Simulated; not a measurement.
# Charge state +1 of V_Cl in ThCl4 (I4_1/amd), part 2 of 2

Aim: the structure, spin and electronic states of V_Cl in ThCl4 (I4_1/amd) with charge +1. The model is a cell of 80 host atoms with 1 Cl taken out.

Plane-wave PAW DFT, PBEsol; relaxation and single points of a defect supercell at fixed charge in a uniform background.

So far: Starting point; Relaxation, PBEsol.

### Step 3. Levels and charges at this geometry

Level of this step: plane-wave PAW DFT, PBEsol; single point of a supercell at fixed charge in a uniform background; PAW set soft_1.

The energy is taken again at one point at (¼, ¼, ¼), on the same structure. This run also reports how far each state near the gap is spread.

The sampling is now one point at (¼, ¼, ¼).

File qp1.semi/input.yaml:

```yaml
crystal:
  checkpoint: "../qp1.relax.run"
  host: checkpoint
total_charge: 1
basis:
  ecutwfc: 420
  xc_grid: 2
hamiltonian:
  xc: pbesol
  pseudopotentials: { kind: paw, paw: { folder: soft_1 }, xc_functional: pbe }
kpoints:
  mp_grid: { grid: [1, 1, 1], shift: [0.25, 0.25, 0.25] }
scf:
  occupations: { method: fixed }
  max_iter: 80
output:
  forces: true
  charged_corrections:
    epsilon: [4.05, 4.05, 3.65]
    static_epsilon: [11.69, 11.69, 6.61]
    defect_position: [0.620686, 0.46344, 0.657247]
  eigenvalues: true
  eigenstates: { localisation: true }
  populations: true
checkpoint:
  read: "../qp1.relax.run"
  write: "../qp1.semi.run"
  compress: false
  write_wavefunctions: false
  write_every: 100000
```

On the command line:

```sh
dft run input.yaml --threads 4 --pin off --max-ram 17899MiB --backend cpu --events-out ev --progress --plain --runs-dir out
```

Numbers of over 12 decimals in the logs are rounded to 6 here.

Output:

```text
[...]
crystal.checkpoint: the structure is that of <dir>, a `relax` run, at its step 9: its result, under pbesol at a charge of 1 e; 79 atoms read, 0 with a starting moment; crystal.structure_sha256 for this input is
Th: projections on atomic orbitals take those of the free atom [Xe 4f14 5d10] 5f0 6s2 6p6 6d2 7s2, of charge +0.00 (hamiltonian.pseudopotentials.projection_atoms); [...]
[...]
Crystal: 79 atoms, lattice volume = 2140.224 Å³
Basis set: ecut = 420 eV, 41909 PW (Γ), exchange–correlation on 192×192×192 points (8 copies of the dense FFT grid, shifted against one another)
Bands: 395, of which v1, the nominal top of the filled ones, is band 316 counted from 1 (315 counted from 0)
Symmetry: 1 space group operations
[...]
k-points: 1
[...]
Stability of the state it starts from, as read at its close in the unpolarized treatment: not read negative (Ritz values of 1 − χ₀K, real part plus size of imaginary part, from 1.1 to 1.5, by its mixing steps under no symmetry)
[...]
iter 1 solved again at ethr=4.11e-7 eV; its pass at ethr=3.10e-3 eV (dr2=2.60e-3 eV) is discarded
[...]
SCF iter   5: F=-275994.720554 eV  HF=-275994.720554 eV  |F-HF|=7.27e-8  |Δ(HF+E_count)|=   1.12e-6  Δρ=1.41e-6  dr2=6.03e-8  ethr=1.58e-11  ⟨swp⟩=13.0  Hψ=2406  notcnv=0
SCF 1 converged in 5 iterations: F = -275994.720554 eV  dr2 = 6.03e-8
[...]
SCF converged after 5 iterations
Free energy (F): -275994.720554 eV
[...]
Internal energy: -275994.720554 eV  (E = F + TS)
E sigma→0 (E₀):  -275994.720554 eV
Fermi energy:    3.837469 eV
[...]
--- Forces (eV/Å), atoms counted from 1 ---
  atom   1  Th     0.00781628    -0.00568269    -0.00276256
  atom   2  Th     0.00190280     0.00501991     0.00532863
  [... 7 atoms left out ...]
  atom  10  Cl     0.00613222     0.00031231     0.00963996
  [... 3 atoms left out ...]
  atom  14  Cl    -0.00785143    -0.00196301     0.01024882
  [... 38 atoms left out ...]
  atom  53  Cl    -0.01077835    -0.00344373     0.00722964
  atom  54  Cl     0.00988799    -0.00405325    -0.00495577
  [... 2 atoms left out ...]
  atom  57  Cl    -0.01255603    -0.00384845    -0.00891750
  atom  58  Cl     0.00008239     0.00268581    -0.01038278
  [... 11 atoms left out ...]
  atom  70  Th    -0.00138965    -0.00044552    -0.00351241
  atom  71  Th     0.00087837    -0.01124839    -0.00484640
  [... 3 atoms left out ...]
  atom  75  Cl    -0.00195462    -0.00978084     0.02134792
  [... 3 atoms left out ...]
  atom  79  Cl     0.01258995     0.00116248     0.00868795
  max |Σ_I F_I| component: 5.37e-5 eV/Å
[...]
F Makov-Payne    = n/a  (the rows are of the electrons' constant alone; dft place-levels tells what screens the charge)
[...]
--- Band table (eV) ---
[...]
--- Löwdin populations: 79 sites ---
  site symbol       q [e]
     0     Th     11.2535
     1     Th     11.2535
  [... 7 atoms left out ...]
     9     Cl      7.1377
  [... 3 atoms left out ...]
    13     Cl      7.1380
  [... 38 atoms left out ...]
    52     Cl      7.1426
    53     Cl      7.1644
  [... 2 atoms left out ...]
    56     Cl      7.1645
    57     Cl      7.1562
  [... 11 atoms left out ...]
    69     Th     11.2368
    70     Th     11.2192
  [... 3 atoms left out ...]
    74     Cl      7.1310
  [... 3 atoms left out ...]
    78     Cl      7.1423
  spilling = 0.003179 (of n_electrons = 632.000000)
```

Run time: 61 s. Hardware: 4 threads of Arm Neoverse V2, shared host; peak memory 4.1 GiB.

Under PBEsol at one point at (¼, ¼, ¼) the largest force component on this structure is 0.02 eV/Å.

States next to the filling edge at the first k-point, on the run's own zero (eigenstates.tsv). The participation number counts the atoms that a state is spread over, of 79; bands count from 0.

```
spin  band  energy (eV)  occupation  participation  largest share on  share
both   310        3.680        2.00           32.4              Cl16   0.09
both   311        3.693        2.00           32.4               Cl3   0.07
both   312        3.781        2.00           44.8              Cl77   0.04
both   313        3.811        2.00           43.6              Cl68   0.06
both   314        3.821        2.00           41.7              Cl56   0.05
both   315        3.837        2.00           42.2              Cl16   0.06
both   316        7.661        0.00            4.0              Th71   0.42
both   317        7.713        0.00            4.3              Th71   0.41
both   318        7.753        0.00            3.2              Th71   0.54
both   319        7.787        0.00            6.6              Th71   0.34
both   320        7.789        0.00            6.5              Th71   0.34
```

Under PBEsol at one point at (¼, ¼, ¼), the highest filled state is spread over 42 of 79 atoms, and the lowest empty one, 3.82 eV above it, is spread over 4 of 79 atoms.

Löwdin populations of the atoms near the centre, and their excess over far atoms of the same element, which can also hold differences between inequivalent host sites (the log counts sites from 0):

```
atom  distance from the centre (Å)  electrons  excess
Cl75                          2.03      7.131  -0.016
Th71                          2.95     11.219  -0.023
Cl58                          3.01      7.156   0.009
Th70                          3.32     11.237  -0.005
Cl57                          3.38      7.164   0.018
Cl54                          3.38      7.164   0.017
Cl14                          3.60      7.138  -0.009
Cl10                          3.63      7.138  -0.009
```

From the caveats of place-levels on the PBEsol run of this state at one point at (¼, ¼, ¼), each cut to its opening words:

- charge +1: how wide its charge is, is not read beside other atoms or cores, and a band state would take no correction
- charge +1: its displacements don't fall off away from the defect: farther atoms stand 0.043 Å off the host's places

### Step 4. Summary of results

| Item | Value |
| --- | --- |
| charge | +1 |
| total moment | none, the run has no spin polarisation |
| energy gained in the first finished relaxation of this state as set up | 1.46 eV, from the randomly displaced start |
| largest displacement from the ideal sites | 1.14 Å |
| atoms nearest to the centre | Cl 2.03, Th 2.95, Cl 3.01, Th 3.32, Cl 3.38, Cl 3.38 Å |
| correction by place-levels, image charge and alignment (PBEsol) | 0.05 eV |
| highest filled state at the first k-point | spread over 42 of 79 atoms |
| lowest empty state at the first k-point | 3.82 eV above it, spread over 4 of 79 atoms |

**Reading.** At charge +1 the cell relaxes by 1.46 eV from its start (a figure that depends in part on that start) in its first finished relaxation; after the last one (PBEsol) atoms stand up to 1.14 Å from the ideal sites; at the first k-point the highest filled state is spread over 42 of 79 atoms and the lowest empty one lies 3.82 eV above it. place-levels (PBEsol) holds charge +1 at 0 μB, and puts (+1/0) at 3.61 eV above the valence top, with a gap of 3.73 eV. The energy fell by 1.465 eV from the randomly displaced start; against the sites as typed, Cl75 ends farthest off, by 1.14 Å. What this leaves open: one k-point off the zone centre stands for the whole zone; PBEsol makes the gap too small and tends to spread out bound carriers; spin–orbit coupling, which can matter with heavy atoms, is left out.

[Logs are printed without paths, hosts, clocks, repeated set-up lines and the standing remarks that a program may print on its own settings, such as how far it seeks lower states.]

[Hosts, paths, dates, database ids (printed as entryN), source tags and the programs' standing remarks are cut or masked in the printed files.]

[A defect's name tells the site on which it was built; relaxed atoms can leave that site.]

[For some hosts the program warned that the k-mesh of the response run may be too coarse for force constants and the static dielectric constant; such warnings are not shown here.]
